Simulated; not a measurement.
# MgH2O2 (model structure) sheet: optical absorption, part 2 of 2

A sheet has no bulk dielectric constant, so the results for MgH2O2 (model structure) are given per area. The cell was made here by substitution or stacking, whether or not such a phase is known.

DFT, PBE, plane-wave PAW, default files, scalar-relativistic, independent-particle optical response without local fields.

So far: The structure; Relaxation.

## (3) Ground state and bands

First the ground state: is it a metal or has it a gap?

This step: DFT, PBE, plane-wave PAW, default files, scalar-relativistic, ground state.

input.yaml reads:

```yaml
crystal:
  lattice:
    - [3.1847597538, 0.0044269453, 0.0]
    - [-1.5952148089, 2.7565940261, 0.0]
    - [0.0, 0.0, 31.9254227055]
  atoms:
    - { symbol: Mg, position: [0.0295796916, 0.0359700274, 0.3140895624] }
    - { symbol: O, position: [0.6962490222, 0.3692907941, 0.2816970233] }
    - { symbol: O, position: [0.3629163865, 0.7026517577, 0.346482746] }
    - { symbol: H, position: [0.6963193654, 0.3694333122, 0.2515031617] }
    - { symbol: H, position: [0.3633181144, 0.7031078586, 0.3766767787] }
  periodic: [true, true, false]
kpoints:
  mp_grid: { grid: [10, 10, 1] }
  band_path:
    path:
      - [0.0, 0.0, 0.0]
      - [0.5, 0.0, 0.0]
      - [0.6666057, -0.33342078, 0.0]
      - [0.5, -0.5, 0.0]
      - [0.3333943, -0.66657922, 0.0]
      - [0.0, -0.5, 0.0]
      - [0.0, 0.0, 0.0]
    npoints: 10
scf:
  occupations: { method: fermi_dirac, width: 0.05 }
  n_extra_bands: 9
hamiltonian:
  xc: pbe
  pseudopotentials: { kind: paw }
output:
  forces: true
  stress: true
  populations: true
  write_bands: true
```

The run is started by

```console
dft run input.yaml --threads 4 --pin off --max-ram 8192MiB --backend cpu --events-out ev --progress --plain --runs-dir out
```

Numbers of over 12 decimals in the logs are rounded to 6 here.

Output:

```text
[...]
Crystal: 5 atoms, lattice volume = 280.502 Å³
Basis set: ecut = 420 eV, 5543 PW (Γ), exchange–correlation on 48×48×432 points (8 copies of the dense FFT grid, shifted against one another)
Bands: 21, of which v1, the nominal top of the filled ones, is band 12 counted from 1 (11 counted from 0)
Symmetry: 1 space group operations
[...]
k-points: 52 of 100 (time reversal used)
[...]
SCF iter   1: F=—  HF=-3094.015041 eV  |F-HF|=—  |Δ(HF+E_count)|=         —  Δρ=7.00e-4  dr2=3.81e-3  ethr=1.77e-3  ⟨swp⟩=6.8  Hψ=6171  notcnv=0  defer=28
[...]
SCF iter   6: F=-3094.014747 eV  HF=-3094.014747 eV  |F-HF|=2.94e-8  |Δ(HF+E_count)|=   8.26e-7  Δρ=4.69e-6  dr2=6.45e-8  ethr=4.17e-10  ⟨swp⟩=16.0  Hψ=6693  notcnv=0
SCF 1 converged in 6 iterations: F = -3094.014747 eV  dr2 = 6.45e-8
[...]
NSCF: frozen V_eff on 61 k-points
SCF converged after 6 iterations
Free energy (F): -3094.014747 eV
[...]
Internal energy: -3094.014747 eV  (E = F + TS)
E sigma→0 (E₀):  -3094.014747 eV
Fermi energy:    -2.844118 eV
[...]
--- Forces (eV/Å), atoms counted from 1 ---
  atom   1  Mg     0.00009851     0.00017020     0.00014774
  atom   2  O     -0.00047061     0.00079233    -0.00594372
  atom   3  O      0.00070330     0.00003227     0.00592459
  atom   4  H      0.00014017    -0.00024245     0.00288643
  atom   5  H     -0.00047221    -0.00075249    -0.00286364
  max |Σ_I F_I| component: 1.51e-4 eV/Å
--- 2D stress c σ (N/m, compression-positive) ---
        0.009402      -0.010181       0.000000
       -0.010181      -0.004103      -0.000000
        0.000000       0.000000       0.000000
  P = ½ c Tr σ = 0.0026 N/m
--- Band table (eV; the first three rows and the last of 52) ---
  k-point 0: bands = [... 8 lower, -5.1176, -5.1162, -4.5736, -4.5725, -1.2100 (-1.2100°), -0.8053 (-0.8054°), 0.2342, 0.2901, ... 5 higher]
  k-point 1: bands = [... 8 lower, -5.3199, -5.1683, -4.8559, -4.6013, -0.9523 (-0.9523°), -0.6281 (-0.6282°), 0.4384, 0.4857, ... 5 higher]
  k-point 2: bands = [... 8 lower, -5.8368, -5.4288, -5.2975, -4.6793, -0.2967 (-0.2967°), -0.1047 (-0.1048°), 1.0403, 1.0711, ... 5 higher]
  k-point 51: bands = [... 8 lower, -7.0360, -6.4021, -5.6053, -4.8909, 2.8397, 3.1851 (3.1851°), 3.8849 (3.8849°), 3.9581 (3.9581°), ... 5 higher]
  ° read free of the cell's end (the report's vacuum.weakly_bound_levels)
--- Löwdin populations: 5 sites ---
  site symbol       q [e]
     0     Mg      8.4165
     1      O      7.0586
     2      O      7.0585
     3      H      0.6224
     4      H      0.6224
  spilling = 0.009234 (of n_electrons = 24.000000)
```

The job ended after 7.6 s (4 threads of Intel Xeon Platinum 8488C (Sapphire Rapids), shared host; peak memory 0.76 GiB).

The column dr2 measures how far the density is from self-consistency, as an energy; F and HF (Harris–Foulkes) agree once it is small.

This step gave:

```
free energy                  : -3094.0147 eV
Fermi energy                 : -2.844 eV
gap by band count            : 3.362 eV
electrons                    : 24
symmetry operations          : 1
gap on the k-mesh            : 3.362 eV
gap on the path              : 3.362 eV
least direct gap on the path : 3.362 eV
```

There is a gap, 3.36 eV on the path, so no carriers' term is needed. The cell is left with forces up to 0.01 eV/Å after its relaxation.

The electronic bands at the labelled points (eV, zero at the Fermi level; v1 is the highest filled band, c1 the lowest empty one):

| point | v4 | v3 | v2 | v1 | c1 | c2 | c3 | c4 |
| --- | --- | --- | --- | --- | --- | --- | --- | --- |
| Γ | -2.27 | -2.27 | -1.73 | -1.73 | 1.63 | 2.04 | 3.08 | 3.13 |
| halfway | -3.30 | -2.86 | -2.53 | -1.88 | 2.99 | 3.13 | 4.33 | 4.35 |
| Y | -4.19 | -3.56 | -2.76 | -2.04 | 5.68 | 6.03 | 6.73 | 6.80 |
| halfway | -4.15 | -3.44 | -3.04 | -2.41 | 6.10 | 6.33 | 7.10 | 7.17 |
| H | -4.13 | -3.24 | -3.24 | -2.90 | 6.90 | 6.90 | 8.07 | 8.18 |
| halfway | -4.15 | -3.44 | -3.04 | -2.41 | 6.10 | 6.33 | 7.10 | 7.17 |
| C | -4.19 | -3.56 | -2.76 | -2.05 | 5.68 | 6.03 | 6.73 | 6.80 |
| halfway | -4.15 | -3.44 | -3.04 | -2.41 | 6.10 | 6.33 | 7.10 | 7.17 |
| H1 | -4.13 | -3.24 | -3.24 | -2.90 | 6.90 | 6.90 | 8.07 | 8.18 |
| halfway | -4.15 | -3.44 | -3.04 | -2.41 | 6.10 | 6.33 | 7.10 | 7.17 |
| X | -4.19 | -3.56 | -2.76 | -2.04 | 5.68 | 6.03 | 6.73 | 6.80 |
| halfway | -3.30 | -2.86 | -2.53 | -1.88 | 2.99 | 3.13 | 4.33 | 4.35 |
| Γ | -2.27 | -2.27 | -1.73 | -1.73 | 1.63 | 2.04 | 3.08 | 3.13 |

## (4) Spectrum

With the density converged, the vertical transitions are summed over the zone.

This step: DFT, PBE, plane-wave PAW, default files, scalar-relativistic, independent-particle optical response without local fields.

input.yaml, the sections that differ from step 3:

```yaml
kpoints:
  mp_grid: { grid: [10, 10, 1] }
scf:
  occupations: { method: fixed }
output:
  optics:
    e_range: [0, 20]
    de: 0.05
    sigma: 0.15
    nscf_kmesh: { grid: [14, 14, 1] }
    bands: { spectra_wanted_up_to: 20 }
# crystal, hamiltonian: as in step 3
```

Output:

```text
[...]
Crystal: 5 atoms, lattice volume = 280.502 Å³
Basis set: ecut = 420 eV, 5543 PW (Γ)
Bands: 17, of which v1, the nominal top of the filled ones, is band 12 counted from 1 (11 counted from 0)
Symmetry: 1 space group operations
[...]
k-points: 52 of 100 (time reversal used)
[...]
SCF iter   1: F=—  HF=-3094.015020 eV  |F-HF|=—  |Δ(HF+E_count)|=         —  Δρ=7.13e-4  dr2=3.84e-3  ethr=1.77e-3  ⟨swp⟩=4.8  Hψ=3777  notcnv=0  defer=147
[...]
SCF iter  10: F=-3094.014793 eV  HF=-3094.014793 eV  |F-HF|=1.82e-11  |Δ(HF+E_count)|=  6.59e-11  Δρ=3.59e-8  dr2=2.75e-12  ethr=1.00e-12  ⟨swp⟩=13.1  Hψ=4500  notcnv=0
SCF 1 converged in 10 iterations: F = -3094.014793 eV  dr2 = 2.75e-12
[...]
output.optics: what the bands over the 92 summed would add to eps1, eps2 and the energy-loss function is held between a lower and an upper bound (6 Lanczos steps). eps1, eps2 and their loss function (loss_summed_bands) are given on every row as the summed bands alone make them. Along an axis, on a row where the two bounds hold the loss function to about 1 % of the greater of itself and 0.5 % of |1/eps|, its cell (loss_completed) is given, with the completed eps1 and eps2 that it is formed of (a cell that is left empty reads nan in the table and null in the record). The two bounds hold it so along every axis on all 401 rows up to 20.000 eV. [rest of the remark cut]
SCF converged after 10 iterations
Free energy (F): -3094.014793 eV
[...]
Internal energy: -3094.014793 eV  (E = F + TS)
E sigma→0 (E₀):  -3094.014793 eV
Fermi energy:    -4.572793 eV
[...]
--- Band table (eV; the first three rows and the last of 52) ---
  k-point 0: bands = [... 8 lower, -5.1178, -5.1165, -4.5738, -4.5728, -1.2084 (-1.2084°), -0.8035 (-0.8036°), 0.1889, 0.2422, ... 1 higher]
  k-point 1: bands = [... 8 lower, -5.3202, -5.1686, -4.8561, -4.6015, -0.9505 (-0.9505°), -0.6263 (-0.6264°), 0.3927, 0.4378, ... 1 higher]
  k-point 2: bands = [... 8 lower, -5.8370, -5.4290, -5.2977, -4.6795, -0.2949 (-0.2949°), -0.1028 (-0.1028°), 0.9940, 1.0234, ... 1 higher]
  k-point 51: bands = [... 8 lower, -7.0363, -6.4023, -5.6055, -4.8911, 2.8410, 3.1868 (3.1868°), 3.8865 (3.8865°), 3.9596, ... 1 higher]
  ° read free of the cell's end (the report's vacuum.weakly_bound_levels)
```

Run time: 77 s. Hardware: 4 threads; peak memory 2.5 GiB.

Read-outs, printed or worked out from the files:

- static polarisability along x: 0.6332 Å
- onset (0.5 % absorbance, or the direct gap if higher): 3.364 eV
- strongest absorbance peak: 12.29 eV
- peak absorbance: 11.76 %
- least direct gap on the mesh: 3.364 eV
- bands summed: 92
- spectra valid up to: 26.68 eV
- program's estimate of the k-sum error in Im epsilon: 0.1 %
- electrons in the f-sum: 10.37

The absorbance of the free sheet, E ∥ x or y has structure finer than the step of the table below, so its rows give means over 1 eV, whole bins alone (the curve runs from 0 to 20 eV). Peaks (eV: height): 12.3: 11.8, 14.1: 8.42, 15.0: 6.24, 17.8: 7.82.

Absorbance of the free sheet, E ∥ x or y against photon energy; means over each step:

| photon energy (eV) | absorbance of the free sheet, E ∥ x or y (%) |
| --- | --- |
| 2 | 0 |
| 3 | 0.143 |
| 4 | 0.739 |
| 5 | 0.652 |
| 6 | 0.790 |
| 7 | 1.17 |
| 8 | 1.64 |
| 9 | 2.26 |
| 10 | 3.48 |
| 11 | 4.47 |
| 12 | 8.92 |
| 13 | 8.37 |
| 14 | 6.52 |
| 15 | 5.74 |
| 16 | 5.28 |
| 17 | 4.34 |
| 18 | 6.98 |
| 19 | 5.39 |

The Im polarisability per area, E ∥ x or y has structure finer than the step of the table below, so its rows give means over 1 eV, whole bins alone (the curve runs from 0 to 20 eV). Peaks (eV: height): 3.5: 0.409, 12.3: 1.71, 14.1: 1.03, 17.8: 0.750.

Im polarisability per area, E ∥ x or y against photon energy; means over each step:

| photon energy (eV) | Im polarisability per area, E ∥ x or y (Å) |
| --- | --- |
| 2 | 0 |
| 3 | 0.0666 |
| 4 | 0.296 |
| 5 | 0.207 |
| 6 | 0.209 |
| 7 | 0.265 |
| 8 | 0.326 |
| 9 | 0.403 |
| 10 | 0.566 |
| 11 | 0.669 |
| 12 | 1.29 |
| 13 | 1.12 |
| 14 | 0.786 |
| 15 | 0.638 |
| 16 | 0.549 |
| 17 | 0.420 |
| 18 | 0.656 |
| 19 | 0.472 |

Table of Re polarisability per area, E ∥ x or y by photon energy:

photon energy (eV), Re polarisability per area, E ∥ x or y (Å) and a bar from the least value:
```
      0.0       0.63 ######################
      0.5       0.64 ######################
      1.0       0.64 ######################
      1.5       0.66 ######################
      2.0       0.68 #######################
      2.5       0.72 ########################
      3.0       0.81 ##########################
      3.5       0.88 ###########################
      4.0       0.63 ######################
      4.5       0.62 #####################
      5.0       0.60 #####################
      5.5       0.67 #######################
      6.0       0.64 ######################
      6.5       0.71 ########################
      7.0       0.67 #######################
      7.5       0.73 ########################
      8.0       0.72 ########################
      8.5       0.72 ########################
      9.0       0.79 #########################
      9.5       0.76 #########################
     10.0       0.83 ##########################
     10.5       0.73 ########################
     11.0       0.79 #########################
     11.5       0.90 ############################
     12.0       0.98 ##############################
     12.5       0.13 ##########
     13.0      -0.23 #
     13.5      -0.10 ####
     14.0       0.04 ########
     14.5      -0.16 ###
     15.0      -0.11 ####
     15.5      -0.13 ####
     16.0      -0.17 ###
     16.5      -0.12 ####
     17.0      -0.07 #####
     17.5       0.18 ###########
     18.0      -0.18 ##
     18.5      -0.28 
     19.0      -0.22 #
     19.5      -0.26 
     20.0      -0.26 #
```

## (5) Static response with local fields

A static field by perturbation theory: the induced potential is included, and the Born charges come with it.

This step: DFT, PBE, plane-wave PAW, default files, scalar-relativistic, static field response by perturbation theory with local fields.

input.yaml, as its differences from that of step 4:

```diff
@@ -19,8 +19,2 @@
   pseudopotentials: { kind: paw }
-output:
-  optics:
-    e_range: [0, 20]
-    de: 0.05
-    sigma: 0.15
-    nscf_kmesh: { grid: [14, 14, 1] }
-    bands: { spectra_wanted_up_to: 20 }
+dielectric: {}
```

Output:

```text
[...]
Crystal: 5 atoms, lattice volume = 280.502 Å³
Basis set: ecut = 420 eV, 5543 PW (Γ), exchange–correlation on 48×48×432 points (8 copies of the dense FFT grid, shifted against one another)
Bands: 17, of which v1, the nominal top of the filled ones, is band 12 counted from 1 (11 counted from 0)
Symmetry: 1 space group operations
k-points: 52 of 100 (time reversal used)
[...]
SCF iter   1: F=—  HF=-3094.014960 eV  |F-HF|=—  |Δ(HF+E_count)|=         —  Δρ=7.14e-4  dr2=3.84e-3  ethr=1.77e-3  ⟨swp⟩=4.8  Hψ=3777  notcnv=0  defer=147
[...]
SCF iter   9: F=-3094.014747 eV  HF=-3094.014747 eV  |F-HF|=2.72e-10  |Δ(HF+E_count)|=   2.14e-9  Δρ=1.94e-7  dr2=5.85e-11  ethr=1.00e-12  ⟨swp⟩=11.6  Hψ=5316  notcnv=0
SCF 1 converged in 9 iterations: F = -3094.014747 eV  dr2 = 5.85e-11
[...]
DFPT response loops at Γ: preconditioner auto → none (the input reference at scf.mixing.eps_inf says where Resta's filter doesn't serve); β = 0.50; Broyden in place of MSR1
SCF converged after 9 iterations
Free energy (F): -3094.014747 eV
[...]
Internal energy: -3094.014747 eV  (E = F + TS)
E sigma→0 (E₀):  -3094.014747 eV
Fermi energy:    -4.572882 eV
[...]
--- Band table (eV; the first three rows and the last of 52) ---
  k-point 0: bands = [... 8 lower, -5.1179, -5.1166, -4.5739, -4.5729, -1.2104 (-1.2104°), -0.8058 (-0.8058°), 0.2250, 0.2802, ... 1 higher]
  k-point 1: bands = [... 8 lower, -5.3203, -5.1687, -4.8562, -4.6016, -0.9526 (-0.9526°), -0.6286 (-0.6286°), 0.4291, 0.4758, ... 1 higher]
  k-point 2: bands = [... 8 lower, -5.8371, -5.4291, -5.2978, -4.6796, -0.2971 (-0.2971°), -0.1052 (-0.1052°), 1.0309, 1.0612, ... 1 higher]
  k-point 51: bands = [... 8 lower, -7.0364, -6.4024, -5.6056, -4.8912, 2.8394, 3.1848 (3.1848°), 3.8845 (3.8845°), 3.9577, ... 1 higher]
  ° read free of the cell's end (the report's vacuum.weakly_bound_levels)
--- Dielectric response (ions clamped): 3 representative field directions + reference, on 52 of 100 k-points (Σ response iterations 21) ---
  k mesh reduced under 1 symmetry operation, with k and −k counted as one. Each operation leaves every solved perturbation unchanged. A smaller set is not used because the run's symmetry group and k mesh have no further operation
  ε∞ (high-frequency dielectric tensor):
        1.243167     0.000015    -0.000009
        0.000015     1.243195    -0.000000
       -0.000009    -0.000000     1.103429
  α∞ (the layer's polarisability for a field applied outside it; Å, Gaussian; ε∞ is over the cell's 31.925 Å):
        0.617777     0.000038    -0.000022
        0.000038     0.617847    -0.000001
       -0.000022    -0.000001     0.262767
  Born effective charges Z* (e; rows j = field, columns β = displacement):
    site 0:
         2.07480    0.00015    0.00009
         0.00015    2.07505    0.00008
         0.00006   -0.00001    0.71606
    site 1:
        -1.38730   -0.00004   -0.00008
        -0.00004   -1.38731   -0.00009
        -0.00003   -0.00005   -0.38534
    site 2:
        -1.38724   -0.00002    0.00007
        -0.00002   -1.38737    0.00035
         0.00007    0.00025   -0.38536
    site 3:
         0.34988   -0.00004    0.00006
        -0.00004    0.34981    0.00015
         0.00001    0.00008    0.02732
    site 4:
         0.34986   -0.00005   -0.00015
        -0.00005    0.34982   -0.00049
        -0.00011   -0.00027    0.02732
  Z* charge neutrality: 3.736e-5 e pre-enforcement
  k-mesh period / interband length: 31.8 Å / 1.16 Å = 27.45 at k = (0.0000, 0.0000, 0.0000), direct gap 3.362 eV — 14 or more, which is no proof of convergence; an axis of the mesh has one division: compare the results on two meshes, or along an axis of vacuum in a longer cell
```

It took 21 s on 4 threads; peak memory 1.2 GiB; 81 s of CPU time.

Numbers from this step:

| Quantity | Value |
| --- | --- |
| static polarisability along x | 0.6178 Å |

Polarisability per area with local fields (Å):

```
0.6178 0.0000 0.0000
0.0000 0.6178 0.0000
0.0000 0.0000 0.2628
```

Diagonal elements. Born, by row:

| atom | Z*xx (e) | Z*yy (e) | Z*zz (e) |
| --- | --- | --- | --- |
| Mg1 | 2.075 | 2.075 | 0.716 |
| O2 | -1.387 | -1.387 | -0.385 |
| O3 | -1.387 | -1.387 | -0.385 |
| H4 | 0.35 | 0.35 | 0.027 |
| H5 | 0.35 | 0.35 | 0.027 |

The principal values of the polarisability per area with local fields are 0.2628, 0.6178 and 0.6178 Å.

## (6) Results

| Property | Result |
| --- | --- |
| gap on the path | 3.36 eV |
| least direct gap on the path | 3.36 eV |
| static polarisability along x | 0.633 Å |
| onset (0.5 % absorbance, or the direct gap if higher) | 3.36 eV |
| strongest absorbance peak | 12.3 eV |
| peak absorbance | 11.8 % |
| static polarisability along x (static response with local fields) | 0.618 Å |

**Reading.** At this level (PBE, independent particles) the MgH2O2 sheet has a static in-plane polarisability of 0.63 Å (0.62 Å with local fields) and absorbs 0.0 % of green light at normal incidence. The gap on the path is direct, 3.36 eV. In the base run the highest peak of the absorbance is 11.8 % of normally incident light, at 12.29 eV (E ∥ x, up to 20 eV). With local fields and the functional's kernel the static response is 0.618 against 0.633 for independent particles (-2 %). In the base spectrum excitons and phonon-assisted transitions are missing, and so are local fields; PBE gaps are as a rule too small, which pulls the onset down and the polarisability up. In the base run ε includes the program's bounded estimate of what the bands above those summed add. In the base run the cell is 31.9 Å high, and the in-plane polarisability is (ε − 1) times that height over 4π; a run in another cell uses its own height.

[Logs are printed without paths, hosts, clocks, repeated set-up lines and the standing remarks that a program may print on its own settings, such as how far it seeks lower states.]

[Hosts, paths, dates, database ids (printed as entryN), source tags and the programs' standing remarks are cut or masked in the printed files.]
